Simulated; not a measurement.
# Si_Ga in GaN (P6_3mc), charge −1, part 2 of 2

Aim: the structure, spin and electronic states of Si_Ga in GaN (P6_3mc) with charge −1. The model is a cell of 72 host atoms with 1 Ga taken out and 1 Si put in.

Plane-wave PAW DFT, r2SCAN; relaxation and single points of a defect supercell at fixed charge in a uniform background.

So far: Set-up; Relaxing the atoms, r2SCAN.

### 2. Relaxing the atoms, r2SCAN (continued)

Level of this step: plane-wave PAW DFT, r2SCAN; relaxation of all atoms of a defect supercell at fixed charge in a uniform background; PAW set soft_1.

Step by step:

| step | energy less that of the first step (eV) | largest force component (eV/Å) |
| --- | --- | --- |
| 1 | 0.0000 | 2.2749 |
| 2 | -1.6365 | 1.8784 |
| 3 | -2.2525 | 2.8505 |
| 4 | -2.6102 | 0.5722 |
| 5 | -2.6722 | 0.1663 |
| 6 | -2.6728 | 0.1004 |
| 7 | -2.6768 | 0.0111 |
| 8 | -2.6768 | 0.0111 |

The atoms that moved most (Å, from the sites as typed, ahead of the random displacement, the mean shift of all atoms taken out):

```csv
atom,dx,dy,dz,length
N43,0.008,-0.169,0.063,0.181
N11,0.158,0.072,0.051,0.181
N35,-0.134,0.082,0.047,0.164
N40,0.010,-0.014,-0.162,0.163
N47,0.003,-0.008,-0.030,0.031
N15,0.009,0.000,-0.028,0.029
Ga45,-0.002,0.001,-0.028,0.028
Ga13,-0.006,-0.002,-0.025,0.026
```

The largest force component ends at 0.0111 eV/Å, within the tolerance of 0.02 eV/Å. The energy fell by 2.68 eV, counted from the randomly displaced start.

Neighbours of Si34 at the end:

| atom | distance (Å) |
| --- | --- |
| N11 | 1.772 |
| N35 | 1.772 |
| N43 | 1.774 |
| N40 | 1.786 |
| Ga45 | 3.156 |
| Ga13 | 3.159 |
| Ga37 | 3.160 |
| Ga26 | 3.162 |
| Ga58 | 3.165 |
| Ga33 | 3.167 |
| Ga2 | 3.172 |
| Ga41 | 3.177 |
| Ga9 | 3.178 |
| Ga66 | 3.180 |
| Ga10 | 3.187 |
| Ga42 | 3.187 |

### 3. Single point

Defect states can disperse in a cell of this size, so the energy is taken again at a 2×2×2 shifted mesh, on the relaxed structure. This run also reports how far each state near the gap is spread, and the spin density at the nuclei.

The sampling is now a 2×2×2 shifted mesh.

File qm1_M2.point/input.yaml:

```yaml
crystal:
  checkpoint: "../qm1_M2.relax.run"
  host: checkpoint
total_charge: -1
basis:
  ecutwfc: 500
  xc_grid: 2
hamiltonian:
  xc: r2scan
  pseudopotentials: { kind: paw, paw: { folder: soft_1 } }
kpoints:
  mp_grid: { grid: [2, 2, 2], shift: [0.5, 0.5, 0.5] }
magnetization:
  spin_polarized: true
  initial_magnetization: 2
  spin_locking: { lock_magnetization: hard }
scf:
  occupations: { method: fermi_dirac, width: 0.01 }
  max_iter: 80
output:
  forces: true
  eigenvalues: true
  charged_corrections:
    epsilon: [5.83, 5.83, 6.02]
    static_epsilon: [10.1, 10.1, 11.19]
    defect_position: [0.444444, 0.555556, 0.499553]
  eigenstates: { localisation: true }
  populations: true
  efg: {}
  band_densities: [{ bands: [v1, v1] }, { bands: [c1, c1] }]
  write_density: true
  write_potential: true
  volumetric_format: npy
  elf: true
checkpoint:
  read: "../qm1_M2.relax.run"
  write: "../qm1_M2.point.run"
  compress: false
  write_wavefunctions: false
  write_every: 100000
```

Started as:

```sh
> dft run input.yaml --threads 4 --pin off --max-ram 15073MiB --backend cpu --events-out ev --progress --plain --runs-dir out
```

Numbers of over 12 decimals in the logs are rounded to 6 here.

The program printed:

```text
[...]
crystal.checkpoint: the structure is that of <dir>, a `relax` run, at its step 8: its result, under r2scan at a charge of -1 e; 72 atoms read, 0 with a starting moment; crystal.structure_sha256 for this input is
[...]
Crystal: 72 atoms, lattice volume = 818.845 Å³
Basis set: ecut = 500 eV, 20899 PW (Γ), exchange–correlation on 144×144×160 points (8 copies of the dense FFT grid, shifted against one another)
Bands: 393, of which v1, the nominal top of the filled ones, is band 320 counted from 1 (319 counted from 0)
Symmetry: 1 space group operations
[...]
k-points: 4 of 8 (time reversal used)
[...]
Stability of the state it starts from, as read at its close in the collinear treatment: not read, because the mixer in use, unlike msr1, does not test its closes by its own steps (another_mixer); its run was given moments
Starting moments: Σ|m| = 2 μB on 72 of 72 sites; this step starts from the density that it was given
[...]
SCF iter  12: F=-147184.434673 eV  HF=-147184.434673 eV  |F-HF|=1.19e-9  |Δ(HF+E_count)|=   9.58e-9  Δρ=6.98e-7 (↑6.91e-7 ↓6.98e-7)  dr2=8.61e-9  dr2_τ=6.22e-11  dr2_m=3.64e-10  M=2.000 μB ∫|m|=2.163 μB  ethr=6.04e-12  ⟨swp⟩=6.0  Hψ=15106  notcnv=0
SCF 1 converged in 12 iterations: F = -147184.434673 eV  dr2 = 8.61e-9
[...]
this state was not tested for a lower state beside it, because the mixer in use, unlike msr1, does not test its closes by its own steps (another_mixer; see scf.mixing.algorithm and scf.lower_state_search)
SCF converged after 12 iterations
Magnetization: 2.0000 μB (321.0000 up, 319.0000 down)
Absolute magnetization: 2.0786 μB (∫|ρ↑−ρ↓|, with the PAW one-centre terms)
[...]
Per-site moments (μB) at R_I (Å): [(0.0025589, 0.801128), (0.00842276, 0.800261), (0.022271, 0.800261), [... 69 left out ...]
Free energy (F): -147184.434673 eV
[...]
Internal energy: -147184.434317 eV  (E = F + TS)
E sigma→0 (E₀):  -147184.434495 eV
Entropy (-TS):   -0.000356 eV (-0.005 meV/atom)
Fermi energy:    13.234394 (↑ 13.884667, ↓ 10.974325) eV
[...]
--- Forces (eV/Å), atoms counted from 1 ---
  atom   1  Ga    -0.02997018     0.01979473     0.01278322
  atom   2  Ga    -0.04304908    -0.02041081     0.00581350
  [... 6 atoms left out ...]
  atom   9  Ga     0.05112158    -0.00347578    -0.00708047
  [... 1 atom left out ...]
  atom  11  N     -0.09000451     0.08388646    -0.02430219
  [... 1 atom left out ...]
  atom  13  Ga     0.02311058    -0.06758621     0.04452592
  [... 19 atoms left out ...]
  atom  33  Ga    -0.02070840     0.01628543    -0.01508881
  atom  34  Si    -0.02006499     0.06560249    -0.06608218
  atom  35  N     -0.00704758    -0.03893842     0.04211332
  [... 4 atoms left out ...]
  atom  40  N     -0.01559417     0.07639072    -0.10182648
  atom  41  Ga     0.05350973    -0.07378191     0.04009149
  [... 1 atom left out ...]
  atom  43  N     -0.04154385     0.00840946    -0.10673069
  [... 1 atom left out ...]
  atom  45  Ga     0.03850834     0.05589219    -0.01009105
  [... 27 atoms left out ...]
  max |Σ_I F_I| component: 4.49e-3 eV/Å
--- PAW observables at the nuclei: V_zz in 10²¹ V/m², potentials from the cell's mean, atoms counted from 1 ---
  [... 16 lines on atoms farther from the defect left out ...]
  atom   9  Ga V_zz =    +3.871178   η = 0.0711   by run symmetry: allowed
            electrostatic potential = -4135.045483 V   contact ρ = 191346.795083 e/Å³   contact ρ_s (e/Å³): all electrons +1.530406, valence +1.507763
  [... 2 lines on atoms farther from the defect left out ...]
  atom  11  N  V_zz =    +0.631319   η = 0.1523   by run symmetry: allowed
[...]
atom  13  Ga V_zz =    +3.436719   η = 0.4665   by run symmetry: allowed
[...]
atom  33  Ga V_zz =    +4.179487   η = 0.0959   by run symmetry: allowed
[...]
atom  34  Si V_zz =    +0.206682   η = 0.5643   by run symmetry: allowed
[...]
atom  35  N  V_zz =    +0.515928   η = 0.2085   by run symmetry: allowed
[...]
atom  40  N  V_zz =    +0.884749   η = 0.1188   by run symmetry: allowed
[...]
atom  41  Ga V_zz =    +4.025540   η = 0.0662   by run symmetry: allowed
[...]
atom  43  N  V_zz =    +0.650015   η = 0.2601   by run symmetry: allowed
[...]
atom  45  Ga V_zz =    +3.410060   η = 0.4130   by run symmetry: allowed
[...]
F Makov-Payne    = n/a  (the rows are of the electrons' constant alone; dft place-levels tells what screens the charge)
[...]
--- Band table (eV; the first three rows and the last of 8) ---
[...]
[... further k-points left out ...]
--- Löwdin populations: 72 sites ---
  site symbol       q [e]    m [muB]
     0     Ga     12.1734     0.0153
     1     Ga     12.1944     0.0464
  [... 6 atoms left out ...]
     8     Ga     12.1851     0.0261
  [... 1 atom left out ...]
    10      N      5.8464     0.0568
  [... 1 atom left out ...]
    12     Ga     12.1790     0.0225
  [... 19 atoms left out ...]
    32     Ga     12.1779     0.0198
    33     Si      2.6445     0.0314
    34      N      5.8412     0.0370
  [... 4 atoms left out ...]
    39      N      5.8472     0.0330
    40     Ga     12.1861     0.0266
  [... 1 atom left out ...]
    42      N      5.8455     0.0516
  [... 1 atom left out ...]
    44     Ga     12.1806     0.0244
  [... 27 atoms left out ...]
  spilling = 0.001943 (of n_electrons = 640.000000)
--- Band densities, each state counted as filled ---
  window                                       electrons  max residual (eV)  cut levels
  bands: [v1, v1]                    1.000000 + 1.000000             1.3e-4           0
  bands: [c1, c1]                    1.000000 + 1.000000             1.4e-4           0
```

Run time: 6.9 min. Hardware: 4 threads of Arm Neoverse V2, shared host; peak memory 8 GiB.

Under r2SCAN at a 2×2×2 shifted mesh the largest force component on this structure is 0.11 eV/Å, so it isn't at rest in these settings.

States next to the filling edge at the first k-point, on the run's own zero (eigenstates.tsv). The participation number counts the atoms that a state is spread over, of 72; bands count from 0.

```
spin  band  energy (eV)  occupation  participation  largest share on  share
down   313        8.744        1.00           36.3               N15   0.06
down   314        8.809        1.00           45.1               N47   0.04
down   315        8.821        1.00           40.5               N39   0.05
down   316        8.885        1.00           42.3               N44   0.04
down   317        9.080        1.00           44.3               N51   0.04
down   318        9.135        1.00           43.3               N55   0.04
down   319       13.252        0.00           69.0               N27   0.02
down   320       13.974        0.00           57.4              Ga10   0.03
down   321       14.072        0.00           61.0               N60   0.03
down   322       14.252        0.00           63.5              Ga42   0.04
down   323       14.281        0.00           65.9              Ga58   0.03
  up   315        8.769        1.00           40.4               N39   0.05
  up   316        8.832        1.00           42.4               N44   0.04
  up   317        9.027        1.00           44.3               N51   0.04
  up   318        9.082        1.00           43.0               N55   0.04
  up   319       13.137        1.00           68.4               N27   0.02
  up   320       13.823        1.00           54.6              Ga10   0.04
  up   321       13.983        0.00           61.1               N60   0.03
  up   322       14.159        0.00           61.4              Ga42   0.04
  up   323       14.186        0.00           62.2              Ga10   0.03
  up   324       14.308        0.00           61.2               N27   0.03
  up   325       14.588        0.00           58.4              Ga13   0.04
```

Under r2SCAN at the first k-point of a 2×2×2 shifted mesh, the highest filled state is spin up, spread over 55 of 72 atoms, and the lowest empty one, 0.57 eV below it, is spin down, spread over 69 of 72 atoms.

Valence electrons by atom (Löwdin), nearest atoms first, with the excess over far atoms of the same element, which can also hold differences between inequivalent host sites (the log counts sites from 0):

```csv
atom,distance from the centre (Å),electrons,excess
Si34,0.02,2.644,-
N43,1.76,5.846,0.018
N11,1.77,5.846,0.019
N35,1.78,5.841,0.014
N40,1.79,5.847,0.020
Ga45,3.16,12.181,0.006
Ga13,3.16,12.179,0.004
Ga41,3.17,12.186,0.011
```

The largest moments in the atoms' spheres: N11 0.05, N43 0.04, N59 0.04, N51 0.04, N27 0.04, N35 0.03 μB.

Isotropic hyperfine couplings from the contact spin densities (Fermi contact term with core polarisation, no dipolar part), the largest:

```csv
atom,isotope,distance from the centre (Å),contact spin density (e/Å³),A (MHz)
Ga10,69Ga,3.18,2.69,214.7
Ga2,69Ga,3.18,2.26,179.8
Ga66,69Ga,3.18,2.25,179.4
Ga42,69Ga,3.17,2.22,177.3
Ga58,69Ga,3.17,2.10,167.3
Ga26,69Ga,3.18,2.00,159.1
Ga46,69Ga,6.08,1.62,128.9
Ga41,69Ga,3.17,1.60,127.6
Ga45,69Ga,3.16,1.54,123.1
Ga9,69Ga,3.17,1.53,122.0
```

Spin density in the ac plane at fractional y = 0.556, through the centre, with atoms of Ga and N and Si within 0.45 Å of it.

Ten even steps from '0' (-2.24 × 1e-2 e/Å³) to '9' (4.44 × 1e-2 e/Å³), each cell a mean:
```
333233333333233333333233333
333333333333333333333333333
333333333333333333333333333
333333333333333333333333333
333333344433333333333333333
333433344333333333333333333
335753333347853333345653333
347963333359963333346763333
335643333335443333334543333
333333333333333333333333333
333333333333333333333333333
332033333333333333332033333
333233333344443333333233333
334443333345544333334443333
334443333344443333333433333
333333333333333333333333333
333333343333333333333333333
333433343333333333333333333
347963333346643333345753333
346973333347753333347763333
334543333335543333334543333
333333333333333333333333333
333334333333333333333333333
332133333332233333332133333
```
Columns run along a (9.5 Å), rows up along c (10.4 Å). Atoms in or near the plane, at fractional coordinates: Ga at (0.11, 0.50), N at (0.11, 0.19), Ga at (0.11, 0.00), N at (0.11, 0.69), Si at (0.44, 0.50), N at (0.44, 0.19), Ga at (0.44, 0.00), N at (0.44, 0.67), Ga at (0.78, 0.50), N at (0.78, 0.19), Ga at (0.78, 0.00), N at (0.78, 0.69).

ELF of down spins in the ac plane at fractional y = 0.556, through the centre, with atoms of Ga and N and Si within 0.45 Å of it. It is the smooth field of the valence electrons, not physical close to the nuclei.

Values, 13 rows by 16 columns, each cell a mean:
```
0.31 0.11 0.12 0.36 0.64 0.44 0.15 0.10 0.25 0.60 0.57 0.21 0.10 0.17 0.50 0.63
0.22 0.10 0.11 0.27 0.45 0.34 0.12 0.11 0.21 0.43 0.40 0.15 0.10 0.13 0.34 0.43
0.21 0.36 0.34 0.20 0.18 0.15 0.20 0.24 0.17 0.17 0.17 0.27 0.37 0.31 0.17 0.17
0.61 0.61 0.65 0.55 0.19 0.37 0.73 0.64 0.66 0.22 0.27 0.74 0.51 0.74 0.37 0.19
0.59 0.68 0.70 0.52 0.12 0.44 0.71 0.52 0.72 0.22 0.23 0.70 0.64 0.73 0.35 0.13
0.20 0.24 0.24 0.19 0.13 0.22 0.54 0.66 0.41 0.16 0.13 0.23 0.23 0.24 0.14 0.10
0.24 0.05 0.06 0.27 0.60 0.67 0.33 0.27 0.52 0.66 0.48 0.15 0.04 0.12 0.39 0.52
0.32 0.16 0.16 0.34 0.63 0.60 0.33 0.19 0.49 0.64 0.56 0.20 0.15 0.20 0.50 0.59
0.13 0.10 0.10 0.14 0.24 0.19 0.09 0.09 0.13 0.24 0.20 0.11 0.11 0.10 0.19 0.24
0.42 0.67 0.67 0.39 0.19 0.28 0.63 0.66 0.50 0.20 0.22 0.58 0.67 0.62 0.26 0.19
0.67 0.52 0.57 0.61 0.17 0.48 0.69 0.40 0.74 0.25 0.30 0.76 0.37 0.73 0.41 0.18
0.36 0.58 0.58 0.33 0.06 0.24 0.56 0.61 0.46 0.11 0.14 0.48 0.59 0.51 0.19 0.07
0.19 0.09 0.09 0.20 0.28 0.21 0.12 0.08 0.17 0.26 0.25 0.16 0.07 0.13 0.24 0.29
```
Columns run along a (9.5 Å), rows up along c (10.4 Å). Atoms in or near the plane, at fractional coordinates: Ga at (0.11, 0.50), N at (0.11, 0.19), Ga at (0.11, 0.00), N at (0.11, 0.69), Si at (0.44, 0.50), N at (0.44, 0.19), Ga at (0.44, 0.00), N at (0.44, 0.67), Ga at (0.78, 0.50), N at (0.78, 0.19), Ga at (0.78, 0.00), N at (0.78, 0.69).

ELF in the ac plane at fractional y = 0.556, through the centre, with atoms of Ga and N and Si within 0.45 Å of it. It is the smooth field of the valence electrons, not physical close to the nuclei.

Ten even steps from '_' (0.03) to '@' (0.87), each cell a mean:
```
--..______::++****--..______::++##**--..______::++##**
==::......--++##**==::......--**####==::......--**##**
--........::==++++--........::==++++--........::==++++
..__________::::::..________..::--::..__________..::::
..::::--::............................::----::........
--**%%%%##++::....::==******--::....--**%%%%##++::....
++%%##++%%##--....==%%%%##@@##--..::++@@##++%%%%--..::
**%%++::##%%==..::**%%++::##%%==..::**%%++::##%%==..::
++%%%%%%%%**--__..++%%##**%%##--__..++%%%%%%%%##--__..
::==++++++--..____--##@@@@@@++..____::==++++==--..____
......__..........::--++**==--::..........__..........
::..______..--++****--::--::++**++==::..______::--====
--..______::++##%%%%**::::--##%%%%##--..______::++##**
==::......::++######++::..==**######==::....::--**##**
--..........==++++==::....::--++**++--........::==++++
..__________..::::..________..::::::..__________..::::
..::::--::::..........::::::..........::----::........
--**##%%##++::::..--**######==::....--##%%%%##++::....
++@@##++%%##--..::++%%##++%%##--..::++%%##++%%##--..::
**%%++::##%%==..::**%%++::##%%==..::**%%++::##%%==..::
++%%%%%%%%##--__..++%%%%%%%%##--__..++%%%%%%%%**--__..
::==++++++--..____::==++++++--..____::==++++==--..____
..........................................__..........
::..______..--==--::..______..--====::..______..--====
```
Columns run along a (9.5 Å), rows up along c (10.4 Å). Atoms in or near the plane, at fractional coordinates: Ga at (0.11, 0.50), N at (0.11, 0.19), Ga at (0.11, 0.00), N at (0.11, 0.69), Si at (0.44, 0.50), N at (0.44, 0.19), Ga at (0.44, 0.00), N at (0.44, 0.67), Ga at (0.78, 0.50), N at (0.78, 0.19), Ga at (0.78, 0.00), N at (0.78, 0.69).

### 4. What came out

| Quantity | Value |
| --- | --- |
| charge | −1 |
| total moment | 2.00 μB, locked in the input |
| energy over the lowest state of this charge, uncorrected | 0.97 eV |
| energy gained in the first finished relaxation of this state as set up | 2.68 eV, from the randomly displaced start |
| largest displacement from the ideal sites | 0.18 Å |
| neighbours of Si34 | N 1.77, N 1.77, N 1.77, N 1.79, Ga 3.16, Ga 3.16, Ga 3.16, Ga 3.16, Ga 3.16, Ga 3.17, Ga 3.17, Ga 3.18, Ga 3.18, Ga 3.18 Å |
| move of Si34 off its site | 0.01 Å |
| highest filled state at the first k-point | spin up, spread over 55 of 72 atoms |
| lowest empty state at the first k-point | 0.57 eV below it, spin down, spread over 69 of 72 atoms |

**Reading.** At charge −1 the cell relaxes by 2.68 eV from its start (a figure that depends in part on that start) in its first finished relaxation; after the last one (r2SCAN) atoms stand up to 0.18 Å from the ideal sites; at the first k-point the highest filled state is spread over 55 of 72 atoms and the lowest empty one lies 0.57 eV below it. Another run of this charge, with another spin or start, lies 0.97 eV lower under r2SCAN at a 2×2×2 shifted mesh, so this is not the ground state. The energy fell by 2.677 eV from the randomly displaced start; against the sites as typed, N43 ends farthest off, by 0.18 Å, once the mean shift is taken out. Under r2SCAN the spin or a carrier reads as spread out; as far as it is, those hyperfine couplings shrink as the cell grows and aren't those of a centre alone. What this leaves open: r2SCAN makes the gap too small and tends to spread out bound carriers; force components of up to 0.11 eV/Å remain in a run at the final settings.

[Logs are printed without paths, hosts, clocks, repeated set-up lines and the standing remarks that a program may print on its own settings, such as how far it seeks lower states.]

[Hosts, paths, dates, database ids (printed as entryN), source tags and the programs' standing remarks are cut or masked in the printed files.]

[A defect's name tells the site on which it was built; relaxed atoms can leave that site.]

[For some hosts the program warned that the k-mesh of the response run may be too coarse for force constants and the static dielectric constant; such warnings are not shown here.]
